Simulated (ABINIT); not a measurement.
# MgF2 (Sellaite): G0W0 with ABINIT, start to end

How does a plane-wave GW calculation on MgF2 (Sellaite) run from the first input to the gap?

Method: PBE and many-body steps on it, plane waves, in ABINIT 10.8.3.

Report form: the programs' logs are mostly left out.

## 1. The structure

Symmetry: P4_2/mnm, No. 136, tetragonal system. Conventional cell: a = 4.625 Å, b = 4.625 Å, c = 3.052 Å, α = 90.00°, β = 90.00°, γ = 90.00°. Mg has 6 F at 1.98 to 2.00 Å nearest. Nearest to F lie 3 Mg at 1.98 to 2.00 Å. Farther neighbours and most contacts between anions are not listed.

Coordinates:

```cif
data_structure
_symmetry_space_group_name_H-M 'P4_2/mnm'
_symmetry_Int_Tables_number 136
_cell_length_a 4.6250
_cell_length_b 4.6250
_cell_length_c 3.0520
_cell_angle_alpha 90.000
_cell_angle_beta 90.000
_cell_angle_gamma 90.000
_cell_volume 65.28
loop_
_atom_site_label
_atom_site_type_symbol
_atom_site_symmetry_multiplicity
_atom_site_Wyckoff_symbol
_atom_site_fract_x
_atom_site_fract_y
_atom_site_fract_z
_atom_site_occupancy
Mg1 Mg 2 a 0.00000 0.00000 0.00000 1
F1 F 4 f 0.30300 0.30300 0.00000 1
```

The cell and positions come from the Crystallography Open Database and are kept as given unless a step says otherwise.

## 2. Ground state

This step: ABINIT 10.8.3; DFT, PBE, plane waves, norm-conserving pseudopotentials.

The ground-state density comes first.

File run.abi:

```
acell 3*1.0 Angstrom
rprim 
  4.625000000000 0.000000000000 0.000000000000
  0.000000000000 4.625000000000 0.000000000000
  0.000000000000 0.000000000000 3.052000000000
ntypat 2
znucl 12 9
natom 6
typat 1 1 2 2 2 2
xred 
  0.000000000000 0.000000000000 0.000000000000
  0.500000000000 0.500000000000 0.500000000000
  0.303000000000 0.303000000000 0.000000000000
  0.197000000000 0.803000000000 0.500000000000
  0.697000000000 0.697000000000 0.000000000000
  0.803000000000 0.197000000000 0.500000000000
pp_dirpath "pseudos"
pseudos "Mg.upf, F.upf"
ecut 38
ngkpt 4 4 6
nshiftk 1
shiftk 0 0 0
kptopt 1
chksymbreak 0
nband 31
occopt 1
tolvrs 1e-10
nstep 60
prtwf 0
optforces 0
optstress 0
indata_prefix "in"
outdata_prefix "out"
tmpdata_prefix "tmp"
```

Launch:

```console
$ OMP_NUM_THREADS=1 mpirun -n 4 abinit run.abi > log
```

Wall time 62 s (4 MPI ranks of Arm Neoverse N1, shared host); peak memory 0.36 GiB; 4.1 min of CPU time.

This step gave:

```
total energy               : -5927.9406 eV
gap                        : 7.152 eV
k of the valence top       : 0, 0, 0
k of the conduction bottom : 0, 0, 0
least direct gap           : 7.152 eV
```

The gap is direct, at Γ.

## 3. Bands along the symmetry lines

Levels along a band path, at the cheap level, show where the edges lie and whether the meshes to come will hold them.

File run.abi:

```
acell 3*1.0 Angstrom
rprim 
  4.625000000000 0.000000000000 0.000000000000
  0.000000000000 4.625000000000 0.000000000000
  0.000000000000 0.000000000000 3.052000000000
ntypat 2
znucl 12 9
natom 6
typat 1 1 2 2 2 2
xred 
  0.000000000000 0.000000000000 0.000000000000
  0.500000000000 0.500000000000 0.500000000000
  0.303000000000 0.303000000000 0.000000000000
  0.197000000000 0.803000000000 0.500000000000
  0.697000000000 0.697000000000 0.000000000000
  0.803000000000 0.197000000000 0.500000000000
pp_dirpath "pseudos"
pseudos "Mg.upf, F.upf"
ecut 38
iscf -2
irdden 1
kptopt 0
nkpt 75
kpt 
  0.00000000 0.00000000 0.00000000
  0.00000000 0.06250000 0.00000000
  0.00000000 0.12500000 0.00000000
  0.00000000 0.18750000 0.00000000
  0.00000000 0.25000000 0.00000000
  0.00000000 0.31250000 0.00000000
  0.00000000 0.37500000 0.00000000
  0.00000000 0.43750000 0.00000000
  0.00000000 0.50000000 0.00000000
  0.06250000 0.50000000 0.00000000
  0.12500000 0.50000000 0.00000000
  0.18750000 0.50000000 0.00000000
  0.25000000 0.50000000 0.00000000
  0.31250000 0.50000000 0.00000000
  0.37500000 0.50000000 0.00000000
  0.43750000 0.50000000 0.00000000
  0.50000000 0.50000000 0.00000000
  0.43750000 0.43750000 0.00000000
  0.37500000 0.37500000 0.00000000
  0.31250000 0.31250000 0.00000000
  0.25000000 0.25000000 0.00000000
  0.18750000 0.18750000 0.00000000
  0.12500000 0.12500000 0.00000000
  0.06250000 0.06250000 0.00000000
  0.00000000 0.00000000 0.00000000
  0.00000000 0.00000000 0.06250000
  0.00000000 0.00000000 0.12500000
  0.00000000 0.00000000 0.18750000
  0.00000000 0.00000000 0.25000000
  0.00000000 0.00000000 0.31250000
  0.00000000 0.00000000 0.37500000
  0.00000000 0.00000000 0.43750000
  0.00000000 0.00000000 0.50000000
  0.00000000 0.06250000 0.50000000
  0.00000000 0.12500000 0.50000000
  0.00000000 0.18750000 0.50000000
  0.00000000 0.25000000 0.50000000
  0.00000000 0.31250000 0.50000000
  0.00000000 0.37500000 0.50000000
  0.00000000 0.43750000 0.50000000
  0.00000000 0.50000000 0.50000000
  0.06250000 0.50000000 0.50000000
  0.12500000 0.50000000 0.50000000
  0.18750000 0.50000000 0.50000000
  0.25000000 0.50000000 0.50000000
  0.31250000 0.50000000 0.50000000
  0.37500000 0.50000000 0.50000000
  0.43750000 0.50000000 0.50000000
  0.50000000 0.50000000 0.50000000
  0.43750000 0.43750000 0.50000000
  0.37500000 0.37500000 0.50000000
  0.31250000 0.31250000 0.50000000
  0.25000000 0.25000000 0.50000000
  0.18750000 0.18750000 0.50000000
  0.12500000 0.12500000 0.50000000
  0.06250000 0.06250000 0.50000000
  0.00000000 0.00000000 0.50000000
  0.00000000 0.50000000 0.00000000
  0.00000000 0.50000000 0.06250000
  0.00000000 0.50000000 0.12500000
  0.00000000 0.50000000 0.18750000
  0.00000000 0.50000000 0.25000000
  0.00000000 0.50000000 0.31250000
  0.00000000 0.50000000 0.37500000
  0.00000000 0.50000000 0.43750000
  0.00000000 0.50000000 0.50000000
  0.50000000 0.50000000 0.00000000
  0.50000000 0.50000000 0.06250000
  0.50000000 0.50000000 0.12500000
  0.50000000 0.50000000 0.18750000
  0.50000000 0.50000000 0.25000000
  0.50000000 0.50000000 0.31250000
  0.50000000 0.50000000 0.37500000
  0.50000000 0.50000000 0.43750000
  0.50000000 0.50000000 0.50000000
istwfk *1
nband 31
nbdbuf 2
tolwfr 1e-08
nstep 40
prtwf 0
prtvol 0
indata_prefix "in"
outdata_prefix "out"
tmpdata_prefix "tmp"
```

Wall time 84 s (4 MPI ranks); peak memory 0.43 GiB; 5.6 min of CPU time.

Numbers from this step:

```
gap                        : 7.152 eV
k of the valence top       : 0, 0, 0
k of the conduction bottom : 0, 0, 0
least direct gap           : 7.152 eV
```

The gap is 7.152 eV, as in the run before at this level.

The electronic bands at the labelled points (eV, zero at the top of the highest filled band):

```tsv
point	band 21	band 22	band 23	band 24	band 25	band 26	band 27	band 28
Γ	-0.74	-0.33	-0.33	0.00	7.15	12.31	12.31	13.82
halfway	-0.82	-0.81	-0.37	-0.14	7.89	11.31	12.70	13.96
X	-0.98	-0.98	-0.38	-0.38	9.55	9.55	13.56	13.56
halfway	-1.07	-1.07	-0.51	-0.51	10.04	10.04	12.75	12.75
M	-0.95	-0.95	-0.77	-0.77	11.25	11.25	11.34	11.34
halfway	-1.06	-0.89	-0.49	-0.27	8.53	11.69	11.76	13.78
Γ	-0.74	-0.33	-0.33	0.00	7.15	12.31	12.31	13.82
halfway	-1.61	-0.52	-0.52	-0.30	8.78	13.54	13.54	14.10
Z	-1.14	-1.14	-0.85	-0.85	11.88	11.88	15.02	15.02
halfway	-0.94	-0.94	-0.76	-0.76	12.17	12.17	14.51	14.51
R	-0.73	-0.73	-0.66	-0.66	12.79	12.79	13.49	13.49
halfway	-0.71	-0.71	-0.57	-0.57	12.95	12.95	13.52	13.52
A	-0.60	-0.60	-0.48	-0.48	13.36	13.36	13.38	13.38
halfway	-0.87	-0.76	-0.70	-0.69	12.36	12.45	14.29	14.54
Z	-1.14	-1.14	-0.85	-0.85	11.88	11.88	15.02	15.02
jump to X	-0.98	-0.98	-0.38	-0.38	9.55	9.55	13.56	13.56
halfway	-0.92	-0.92	-0.47	-0.47	10.71	10.71	14.62	14.62
R	-0.73	-0.73	-0.66	-0.66	12.79	12.79	13.49	13.49
jump to M	-0.95	-0.95	-0.77	-0.77	11.25	11.25	11.34	11.34
halfway	-0.69	-0.69	-0.63	-0.63	12.15	12.15	12.21	12.21
A	-0.60	-0.60	-0.48	-0.48	13.36	13.36	13.38	13.38
```

## 4. Empty states on the mesh, 2×2×4 mesh, 54 bands

The sums over transitions need many empty states on a uniform mesh; this step solves for them.

File run.abi:

```
acell 3*1.0 Angstrom
rprim 
  4.625000000000 0.000000000000 0.000000000000
  0.000000000000 4.625000000000 0.000000000000
  0.000000000000 0.000000000000 3.052000000000
ntypat 2
znucl 12 9
natom 6
typat 1 1 2 2 2 2
xred 
  0.000000000000 0.000000000000 0.000000000000
  0.500000000000 0.500000000000 0.500000000000
  0.303000000000 0.303000000000 0.000000000000
  0.197000000000 0.803000000000 0.500000000000
  0.697000000000 0.697000000000 0.000000000000
  0.803000000000 0.197000000000 0.500000000000
pp_dirpath "pseudos"
pseudos "Mg.upf, F.upf"
ecut 38
ngkpt 2 2 4
nshiftk 1
shiftk 0 0 0
kptopt 1
chksymbreak 0
iscf -2
irdden 1
istwfk *1
nband 54
nbdbuf 4
tolwfr 1e-09
nstep 60
prtvol 0
indata_prefix "in"
outdata_prefix "out"
tmpdata_prefix "tmp"
```

Elapsed: 25 s, on 4 MPI ranks; peak memory 0.3 GiB; 1.7 min of CPU time.

Numbers from this step:

```
gap                                                           : 7.152 eV
k of the valence top                                          : 0, 0, 0
k of the conduction bottom                                    : 0, 0, 0
least direct gap                                              : 7.152 eV
k points computed                                             : 9
lowest point of the top converged band, above the valence top : 29.55 eV
```

On this mesh the gap is 7.152 eV.

## 5. Screening, 2×2×4 mesh, 50 bands, screening to 87.1 eV

The RPA dielectric matrix is built and inverted for each q.

This step: RPA screening on PBE, plane waves, norm-conserving pseudopotentials.

Changes to run.abi since step 4:

```diff
@@ -24,10 +24,11 @@
 chksymbreak 0
-iscf -2
-irdden 1
 istwfk *1
-nband 54
-nbdbuf 4
-tolwfr 1e-09
-nstep 60
-prtvol 0
+occopt 1
+irdwfk 1
+optdriver 3
+nband 50
+ecuteps 3.2
+inclvkb 2
+awtr 1
+symchi 1
 indata_prefix "in"
```

The job ended after 23 s (4 MPI ranks; peak memory 0.84 GiB).

This step gave:

* ε∞ with local fields, on this mesh, along the program's q direction: 1.891
* the same without local fields: 1.938
* plasma frequency: 31.84 eV
* plane waves in the screening matrix: 129

Local fields lower ε∞ by 2 %. On a Γ-centred mesh this coarse the value itself is usually too large, while a short band sum pulls it down.

## 6. Self-energy, 2×2×4 mesh, 50 bands, screening to 87.1 eV

The self-energy is evaluated for the states that the input lists, and the levels follow from it, in one-shot runs by the linearised quasiparticle equation.

This step: G0W0 on PBE, plane waves, norm-conserving pseudopotentials.

Changes to run.abi since step 5:

```diff
@@ -27,8 +27,15 @@
 irdwfk 1
-optdriver 3
+optdriver 4
 nband 50
+gwcalctyp 0
+ecutsigx 38
+symsigma 1
+nkptgw 1
+kptgw 
+  0.0000000000 0.0000000000 0.0000000000
+bdgw 
+  22 27
 ecuteps 3.2
-inclvkb 2
-awtr 1
-symchi 1
+irdscr 1
+ppmodel 1
 indata_prefix "in"
```

The job ended after 5.3 s (4 MPI ranks; peak memory 0.76 GiB; 21 s of CPU time).

This step gave:

```yaml
g0w0_gap_on_the_points_computed: 11.55 eV
starting_gap_on_the_mesh: 7.152 eV
k_of_the_valence_top: 0, 0, 0
k_of_the_conduction_bottom: 0, 0, 0
z_at_the_valence_top: 0.834
z_at_the_conduction_bottom: 0.904
least_direct_g0w0_gap_on_the_computed_points: 11.55 eV
```

The gap on the mesh goes from 7.15 eV to 11.55 eV, a correction of +4.40 eV.

Limits: finite bands, cutoff and mesh; coarse k mesh. v1 is the top filled band, c1 the lowest empty one. The levels before and after the correction (eV, zero at the valence-band top of each column):

```tsv
	conduction bottom	valence top
Kohn-Sham	7.15	0.00
G0W0	11.55	0.00
```

```tsv
	level	energy (eV)
Kohn-Sham	Γ v3-v2	-0.327
Kohn-Sham	Γ v1	0.000
Kohn-Sham	Γ c1	7.152
Kohn-Sham	Γ c2-c3	12.305
G0W0	Γ v3-v2	-0.319
G0W0	Γ v1	0.000
G0W0	Γ c1	11.555
G0W0	Γ c2-c3	17.142
```

## 7. Where the time went

Times are wall times on 4 MPI ranks of Arm Neoverse N1, shared host, good to a factor of about two.

```tsv
step	time	share	memory (GiB)
ground state	62 s	31 %	0.36
bands along the symmetry lines	84 s	42 %	0.43
empty states on the mesh	25 s	13 %	0.3
screening	23 s	11 %	0.84
self-energy	5.3 s	3 %	0.76
```

## 8. Outcome

| Property | Result |
| --- | --- |
| PBE gap | 7.15 eV, direct |
| G0W0 gap on the mesh | 11.55 eV |
| GW settings | 2×2×4 mesh, 50 bands, screening to 87.1 eV, Godby-Needs plasmon pole |
| known limits | not at the basis limit; coarse k mesh |

**Reading.** G0W0 moves the gap on the mesh from 7.15 eV to 11.55 eV (+4.40 eV), with Z of 0.83 and 0.90 at the edges. Local fields lower the RPA ε∞ on this mesh from 1.94 to 1.89; a Γ-centred mesh this coarse tends to raise both, most where the direct gap is narrow, while a short band sum lowers them. Only 1 of the mesh's irreducible points was corrected, so a valley elsewhere could overtake. Bands and cutoff are finite, so the gap is not at the basis limit. The miss can reach some tenths of an eV and take either sign; the mesh is an error of its own. In the G0W0 run levels were corrected at 1 k point alone, so a gap called «on the mesh» is the least over those, and an edge elsewhere would be missed. The 2×2×4 mesh is coarse for this cell, which bears on the long-range parts of exchange and screening.

[Paths, hosts, dates, memory and timing lines, banners, echoed tables and standing remarks are left out of the program output.]

[Logs are printed without paths, hosts, clocks, repeated set-up lines and the standing remarks that a program may print on its own settings, such as how far it seeks lower states.]

[Runs of the session that timed out or met a known fault of the program may be left out.]

[Hosts, paths, dates, database ids (printed as entryN), source tags and the programs' standing remarks are cut or masked in the printed files.]

[G0W0 gaps are taken among the corrected bands and points alone; a level outside them can change the order at an edge.]

[Where the unnamed code stands beside ABINIT at settings called matched, ABINIT's density can come from a denser mesh and the files from another edition; pairs whose starting gaps differed by over 0.03 eV were left out, so agreement reads better than it is.]
